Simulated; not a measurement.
# Lu_Li (+2) in a 54-atom cell of LiF (Fm-3m), part 2 of 2

How does the lattice of LiF (Fm-3m) respond to Lu_Li at charge +2, and which states lie at the filling edge? The model is a cell of 54 host atoms with 1 Li taken out and 1 Lu put in.

Plane-wave PAW DFT, PBEsol; relaxation and single points of a defect supercell at fixed charge in a uniform background.

So far: The structure; Relaxing the atoms, PBEsol.

## Step 3: Single point on the relaxed structure

Level of this step: plane-wave PAW DFT, PBEsol; single point of a charged defect supercell on the structure relaxed with PBEsol; PAW set soft_1.

Defect states can disperse in a cell of this size, so the energy is taken again at a 2×2×2 shifted mesh, on the relaxed structure. This run also reports how far each state near the gap is spread.

The sampling is now a 2×2×2 shifted mesh.

Contents of qp2.point/input.yaml:

```yaml
crystal:
  checkpoint: "../qp2.relax.run"
  host: checkpoint
total_charge: 2
basis:
  ecutwfc: 420
  xc_grid: 2
hamiltonian:
  xc: pbesol
  pseudopotentials: { kind: paw, paw: { folder: soft_1 }, xc_functional: pbe }
kpoints:
  mp_grid: { grid: [2, 2, 2], shift: [0.5, 0.5, 0.5] }
scf:
  occupations: { method: fermi_dirac, width: 0.01 }
  max_iter: 60
output:
  forces: true
  eigenvalues: true
  charged_corrections:
    epsilon: 2.09
    static_epsilon: 9.46
    defect_position: [0.666667, 0.666667, 0.333333]
  eigenstates: { localisation: true }
  populations: true
  band_densities: [{ bands: [v1, v1] }, { bands: [c1, c1] }]
  write_density: true
  write_potential: true
  volumetric_format: npy
  elf: true
checkpoint:
  read: "../qp2.relax.run"
  write: "../qp2.point.run"
  compress: false
  write_wavefunctions: false
  write_every: 100000
```

Run with:

```
$ dft run input.yaml --threads 4 --pin off --max-ram 7536MiB --backend cpu --events-out ev --progress --plain --runs-dir out
```

Numbers of over 12 decimals in the logs are rounded to 6 here.

The log of the run:

```text
[...]
crystal.checkpoint: the structure is that of <dir>, a `relax` run, at its step 5: its result, under pbesol at a charge of 2 e; 54 atoms read, 0 with a starting moment; crystal.structure_sha256 for this input is
Lu: projections on atomic orbitals take those of the free atom [Kr 4d10] 4f14 5s2 5p6 5d1 6s2, of charge +0.00 (hamiltonian.pseudopotentials.projection_atoms); the dataset's partial waves leave at most 4.6e-5 of an orbital's norm unspanned inside its sphere
[...]
Crystal: 54 atoms, lattice volume = 434.138 Å³
Basis set: ecut = 420 eV, 8441 PW (Γ), exchange–correlation on 120×120×120 points (8 copies of the dense FFT grid, shifted against one another)
Bands: 199, of which v1, the nominal top of the filled ones, is band 145 counted from 1 (144 counted from 0)
Symmetry: 1 space group operations
[...]
k-points: 4 of 8 (time reversal used)
[...]
Stability of the state it starts from, as read at its close in the unpolarized treatment: not read negative (Ritz values of 1 − χ₀K, real part plus size of imaginary part, from 1.1 to 1.2, by its mixing steps under no symmetry)
[...]
iter 1 solved again at ethr=6.28e-7 eV; its pass at ethr=3.10e-3 eV (dr2=1.82e-3 eV) is discarded
[...]
SCF iter   6: F=-41599.339322 eV  HF=-41599.339322 eV  |F-HF|=4.06e-8  |Δ(HF+E_count)|=   3.82e-7  Δρ=5.16e-6  dr2=6.21e-8  ethr=3.45e-11  ⟨swp⟩=11.8  Hψ=5353  notcnv=0
SCF 1 converged in 6 iterations: F = -41599.339322 eV  dr2 = 6.21e-8
[...]
SCF converged after 6 iterations
Free energy (F): -41599.339322 eV
[...]
Internal energy: -41599.339322 eV  (E = F + TS)
E sigma→0 (E₀):  -41599.339322 eV
Fermi energy:    6.113798 eV
[...]
--- Forces (eV/Å), atoms counted from 1 ---
  atom   1  Li    -0.00091021    -0.00064171    -0.00543472
  atom   2  F     -0.00396627    -0.00430802     0.00019010
  [... 25 atoms left out ...]
  atom  28  F     -0.00393344    -0.00415856    -0.01814850
  [... 3 atoms left out ...]
  atom  32  F     -0.00338854    -0.01747318    -0.00417517
  atom  33  Li     0.00129843     0.00483538     0.00422598
  atom  34  F      0.01809719     0.00457007     0.00478812
  [... 2 atoms left out ...]
  atom  37  Li     0.00075487     0.00222458    -0.00207871
  [... 6 atoms left out ...]
  atom  44  F     -0.01903307    -0.00479900    -0.00436741
  [... 1 atom left out ...]
  atom  46  F      0.00451560     0.01857696     0.00419133
  [... 2 atoms left out ...]
  atom  49  Li     0.00662975     0.00462742     0.00120637
  atom  50  F      0.00504358     0.00409434     0.01838418
  atom  51  Lu    -0.00001427    -0.00131902    -0.00012185
  [... 3 atoms left out ...]
  max |Σ_I F_I| component: 1.36e-5 eV/Å
--- Charged-cell corrections in eV (Makov–Payne, q = +2.000 e, ε = 2.090 of the electrons, 9.460 with the ions) ---
[...]
E_corr1          = +5.256127  (monopole, q²α_M/2εL)
  F Makov-Payne    = n/a  (the rows are of the electrons' constant alone; dft place-levels tells what screens the charge)
[...]
--- Band table (eV) ---
[...]
[... further k-points left out ...]
--- Löwdin populations: 54 sites ---
  site symbol       q [e]
     0     Li      2.2121
     1      F      7.7157
  [... 25 atoms left out ...]
    27      F      7.5281
  [... 3 atoms left out ...]
    31      F      7.5282
    32     Li      2.2042
    33      F      7.5281
  [... 2 atoms left out ...]
    36     Li      2.2042
  [... 6 atoms left out ...]
    43      F      7.5282
  [... 1 atom left out ...]
    45      F      7.5282
  [... 2 atoms left out ...]
    48     Li      2.2042
    49      F      7.5282
    50     Lu     23.9683
  [... 3 atoms left out ...]
  spilling = 0.005162 (of n_electrons = 290.000000)
--- Band densities, each state counted as filled ---
  window                                       electrons  max residual (eV)  cut levels
  bands: [v1, v1]                               2.000000            9.6e-10           1
  bands: [c1, c1]                               2.000000             2.9e-4           0
```

Run time: 29 s. Hardware: 4 threads of Arm Neoverse V1, shared host; peak memory 1.9 GiB.

Reading the cycles: dr2 is the Hartree energy of the density residual (eV), the measure of convergence; HF is the Harris–Foulkes estimate of the energy, which meets the free energy F at convergence.

Under PBEsol at a 2×2×2 shifted mesh the largest force component on this structure is 0.02 eV/Å.

From eigenstates.tsv, first k-point; energies on the run's zero. The participation number counts the atoms that a state is spread over, of 54; bands count from 0.

| spin | band | energy (eV) | occupation | participation | largest share on | share |
| --- | --- | --- | --- | --- | --- | --- |
| both | 139 | 1.856 | 2.00 | 15.2 | F2 | 0.12 |
| both | 140 | 1.894 | 2.00 | 12.2 | Lu51 | 0.15 |
| both | 141 | 1.894 | 2.00 | 12.2 | Lu51 | 0.15 |
| both | 142 | 1.924 | 2.00 | 2.0 | Lu51 | 0.71 |
| both | 143 | 2.010 | 2.00 | 5.9 | Lu51 | 0.39 |
| both | 144 | 2.010 | 2.00 | 5.9 | Lu51 | 0.39 |
| both | 145 | 10.234 | 0.00 | 3.1 | Lu51 | 0.55 |
| both | 146 | 10.256 | 0.00 | 3.0 | Lu51 | 0.55 |
| both | 147 | 10.257 | 0.00 | 3.0 | Lu51 | 0.55 |
| both | 148 | 10.575 | 0.00 | 30.0 | Lu51 | 0.08 |
| both | 149 | 12.152 | 0.00 | 51.4 | F6 | 0.02 |

Under PBEsol at the first k-point of a 2×2×2 shifted mesh, the highest filled state is spread over 6 of 54 atoms, and the lowest empty one, 8.22 eV above it, is spread over 3 of 54 atoms.

Löwdin populations of the atoms near the centre, and their excess over far atoms of the same element, which can also hold differences between inequivalent host sites (the log counts sites from 0):

| atom | distance from the centre (Å) | electrons | excess |
| --- | --- | --- | --- |
| Lu51 | 0.01 | 23.968 | - |
| F32 | 2.08 | 7.528 | -0.188 |
| F44 | 2.09 | 7.528 | -0.188 |
| F28 | 2.09 | 7.528 | -0.188 |
| F50 | 2.09 | 7.528 | -0.188 |
| F34 | 2.09 | 7.528 | -0.188 |
| F46 | 2.10 | 7.528 | -0.188 |
| Li37 | 3.00 | 2.204 | -0.009 |

Smooth density of the highest filled band in the ac plane at fractional y = 0.667, through the centre, with atoms of Li and Lu within 0.45 Å of it.

Ten steps, logarithmic in the rise over the least value, from '0' (0.0 Å⁻³) to '9' (2.3 Å⁻³), each cell a mean:
```
000000000000000000000000
000000000000000000000000
000000000000000000000000
000000000000000000000000
000000000000000000000000
000000000000000000000000
000000000000000000000000
000000000000000000000000
000000000000000000000000
000000000000000000000000
000000000000000000000000
000000000000000000000000
000000000000000000000000
000000000000002420000000
000000000000015874000000
000000000000005997200000
000000000000002798400000
000000000000000355200000
000000000000000001000000
000000000000000000000000
000000000000000000000000
000000000000000000000000
000000000000000000000000
000000000000000000000000
```
Columns run along a (8.5 Å), rows up along c (8.5 Å). Atoms in or near the plane, at fractional coordinates: Li at (0.02, 0.98), Li at (0.02, 0.33), Li at (0.00, 0.67), Li at (0.33, 0.00), Li at (0.31, 0.33), Li at (0.31, 0.69), Li at (0.67, 0.98), Lu at (0.67, 0.33), Li at (0.67, 0.69).

Smooth density of the lowest empty band in the ac plane at fractional y = 0.667, through the centre, with atoms of Li and Lu within 0.45 Å of it.

Values in Å⁻³, 13 rows by 16 columns, each cell a mean:
```
0.00 0.00 0.00 0.00 0.00 0.00 0.00 0.00 0.00 0.00 0.00 0.00 0.00 0.00 0.00 0.00
0.00 0.00 0.00 0.00 0.00 0.00 0.00 0.00 0.00 0.00 0.00 0.00 0.00 0.00 0.00 0.00
0.00 0.00 0.00 0.00 0.00 0.00 0.00 0.00 0.00 0.00 0.00 0.00 0.00 0.00 0.00 0.00
0.00 0.00 0.00 0.00 0.00 0.00 0.00 0.00 0.00 0.00 0.00 0.00 0.00 0.00 0.00 0.00
0.00 0.00 0.00 0.00 0.00 0.00 0.00 0.00 0.00 0.00 0.00 0.00 0.00 0.00 0.00 0.00
0.00 0.00 0.00 0.00 0.00 0.00 0.01 0.01 0.02 0.02 0.01 0.01 0.00 0.00 0.00 0.00
0.00 0.00 0.00 0.00 0.00 0.00 0.01 0.03 0.07 0.10 0.09 0.05 0.02 0.00 0.00 0.00
0.00 0.00 0.00 0.00 0.00 0.00 0.01 0.03 0.12 0.19 0.18 0.18 0.08 0.02 0.00 0.00
0.00 0.00 0.00 0.00 0.00 0.00 0.00 0.02 0.09 0.19 0.20 0.19 0.17 0.06 0.01 0.00
0.00 0.00 0.00 0.00 0.00 0.00 0.00 0.01 0.03 0.11 0.19 0.18 0.18 0.08 0.02 0.00
0.00 0.00 0.00 0.00 0.00 0.00 0.00 0.00 0.01 0.02 0.06 0.10 0.10 0.06 0.02 0.01
0.00 0.00 0.00 0.00 0.00 0.00 0.00 0.00 0.00 0.00 0.01 0.02 0.02 0.02 0.01 0.00
0.00 0.00 0.00 0.00 0.00 0.00 0.00 0.00 0.00 0.00 0.00 0.00 0.00 0.00 0.00 0.00
```
Columns run along a (8.5 Å), rows up along c (8.5 Å). Atoms in or near the plane, at fractional coordinates: Li at (0.02, 0.98), Li at (0.02, 0.33), Li at (0.00, 0.67), Li at (0.33, 0.00), Li at (0.31, 0.33), Li at (0.31, 0.69), Li at (0.67, 0.98), Lu at (0.67, 0.33), Li at (0.67, 0.69).

Valence density in the ac plane at fractional y = 0.667, through the centre, with atoms of Li and Lu within 0.45 Å of it. It is the smooth field of the valence electrons, not physical close to the nuclei.

Values in e/Å³, 13 rows by 16 columns, each cell a mean:
```
 4  2  0  0  0  2  1  0  0  0  3  3  0  0  0  1
 0  0  0  0  0  0  0  0  0  0  0  0  0  0  0  0
 0  0  0  0  0  0  0  0  0  0  0  0  0  0  0  0
 2  0  0  0  3  3  0  0  0  0  4  2  0  0  0  2
 5  1  0  0  1  3  0  0  0  0  2  2  0  0  0  2
 0  0  0  0  0  0  0  0  0  0  0  0  0  0  0  0
 0  0  0  0  0  0  0  0  0  0  0  0  0  0  0  0
 1  0  0  0  1  0  0  0  0  4  9  3  0  0  0  1
 6  1  0  0  3  5  0  0  0  4 29 21  2  0  0  1
 1  1  0  0  0  1  0  0  0  0  5  9  2  0  0  0
 0  0  0  0  0  0  0  0  0  0  0  0  0  0  0  0
 0  0  0  0  0  0  0  0  0  0  0  0  0  0  0  0
 3  0  0  0  1  5  1  0  0  0  3  1  0  0  0  1
```
Columns run along a (8.5 Å), rows up along c (8.5 Å). Atoms in or near the plane, at fractional coordinates: Li at (0.02, 0.98), Li at (0.02, 0.33), Li at (0.00, 0.67), Li at (0.33, 0.00), Li at (0.31, 0.33), Li at (0.31, 0.69), Li at (0.67, 0.98), Lu at (0.67, 0.33), Li at (0.67, 0.69).

From the caveats of place-levels on the PBEsol run of this state at a 2×2×2 shifted mesh, each cut to its opening words:

- charge +2: it parts from the run at its places by a charge that spreads by about 1.6 Å along one vector (1.2 Å or more is wide), by its potential at epsilon 2.09, taken [...]
- charge +2: its alignment with the host at atomic sites is doubtful: the cell is too small to show whether the defect's potential has decayed: take a larger one

## Step 4: What came out

| Property | Result |
| --- | --- |
| charge | +2 |
| total moment | none, the run has no spin polarisation |
| energy gained in the first finished relaxation of this state as set up | 2.40 eV, from the randomly displaced start |
| largest displacement from the ideal sites | 0.17 Å |
| neighbours of Lu51 | F 2.09, F 2.09, F 2.09, F 2.09, F 2.09, F 2.09 Å |
| move of Lu51 off its site | 0.00 Å |
| highest filled state at the first k-point | spread over 6 of 54 atoms |
| lowest empty state at the first k-point | 8.22 eV above it, spread over 3 of 54 atoms |

In words: At charge +2 the cell relaxes by 2.40 eV from its start (a figure that depends in part on that start) in its first finished relaxation; after the last one (PBEsol) atoms stand up to 0.17 Å from the ideal sites; at the first k-point the highest filled state is spread over 6 of 54 atoms and the lowest empty one lies 8.22 eV above it. place-levels (PBEsol) holds charge +2 at 0 μB, and puts (+2/+1) at 6.95 eV above the valence top, with a gap of 9.06 eV. The energy fell by 2.399 eV from the randomly displaced start; against the sites as typed, Li53 ends farthest off, by 0.17 Å, once the mean shift is taken out. Against a neutral run at the same places, place-levels reads the difference in charge as wide (1.61 Å where it is widest against the cell, wide from 1.20 Å); the carrier so read can be that of either run. Keep in mind: the images are only 8.5 Å apart; PBEsol makes the gap too small and tends to spread out bound carriers; spin–orbit coupling, which can matter with heavy atoms, is left out.

[Logs are printed without paths, hosts, clocks, repeated set-up lines and the standing remarks that a program may print on its own settings, such as how far it seeks lower states.]

[Hosts, paths, dates, database ids (printed as entryN), source tags and the programs' standing remarks are cut or masked in the printed files.]

[A defect's name tells the site on which it was built; relaxed atoms can leave that site.]

[For some hosts the program warned that the k-mesh of the response run may be too coarse for force constants and the static dielectric constant; such warnings are not shown here.]
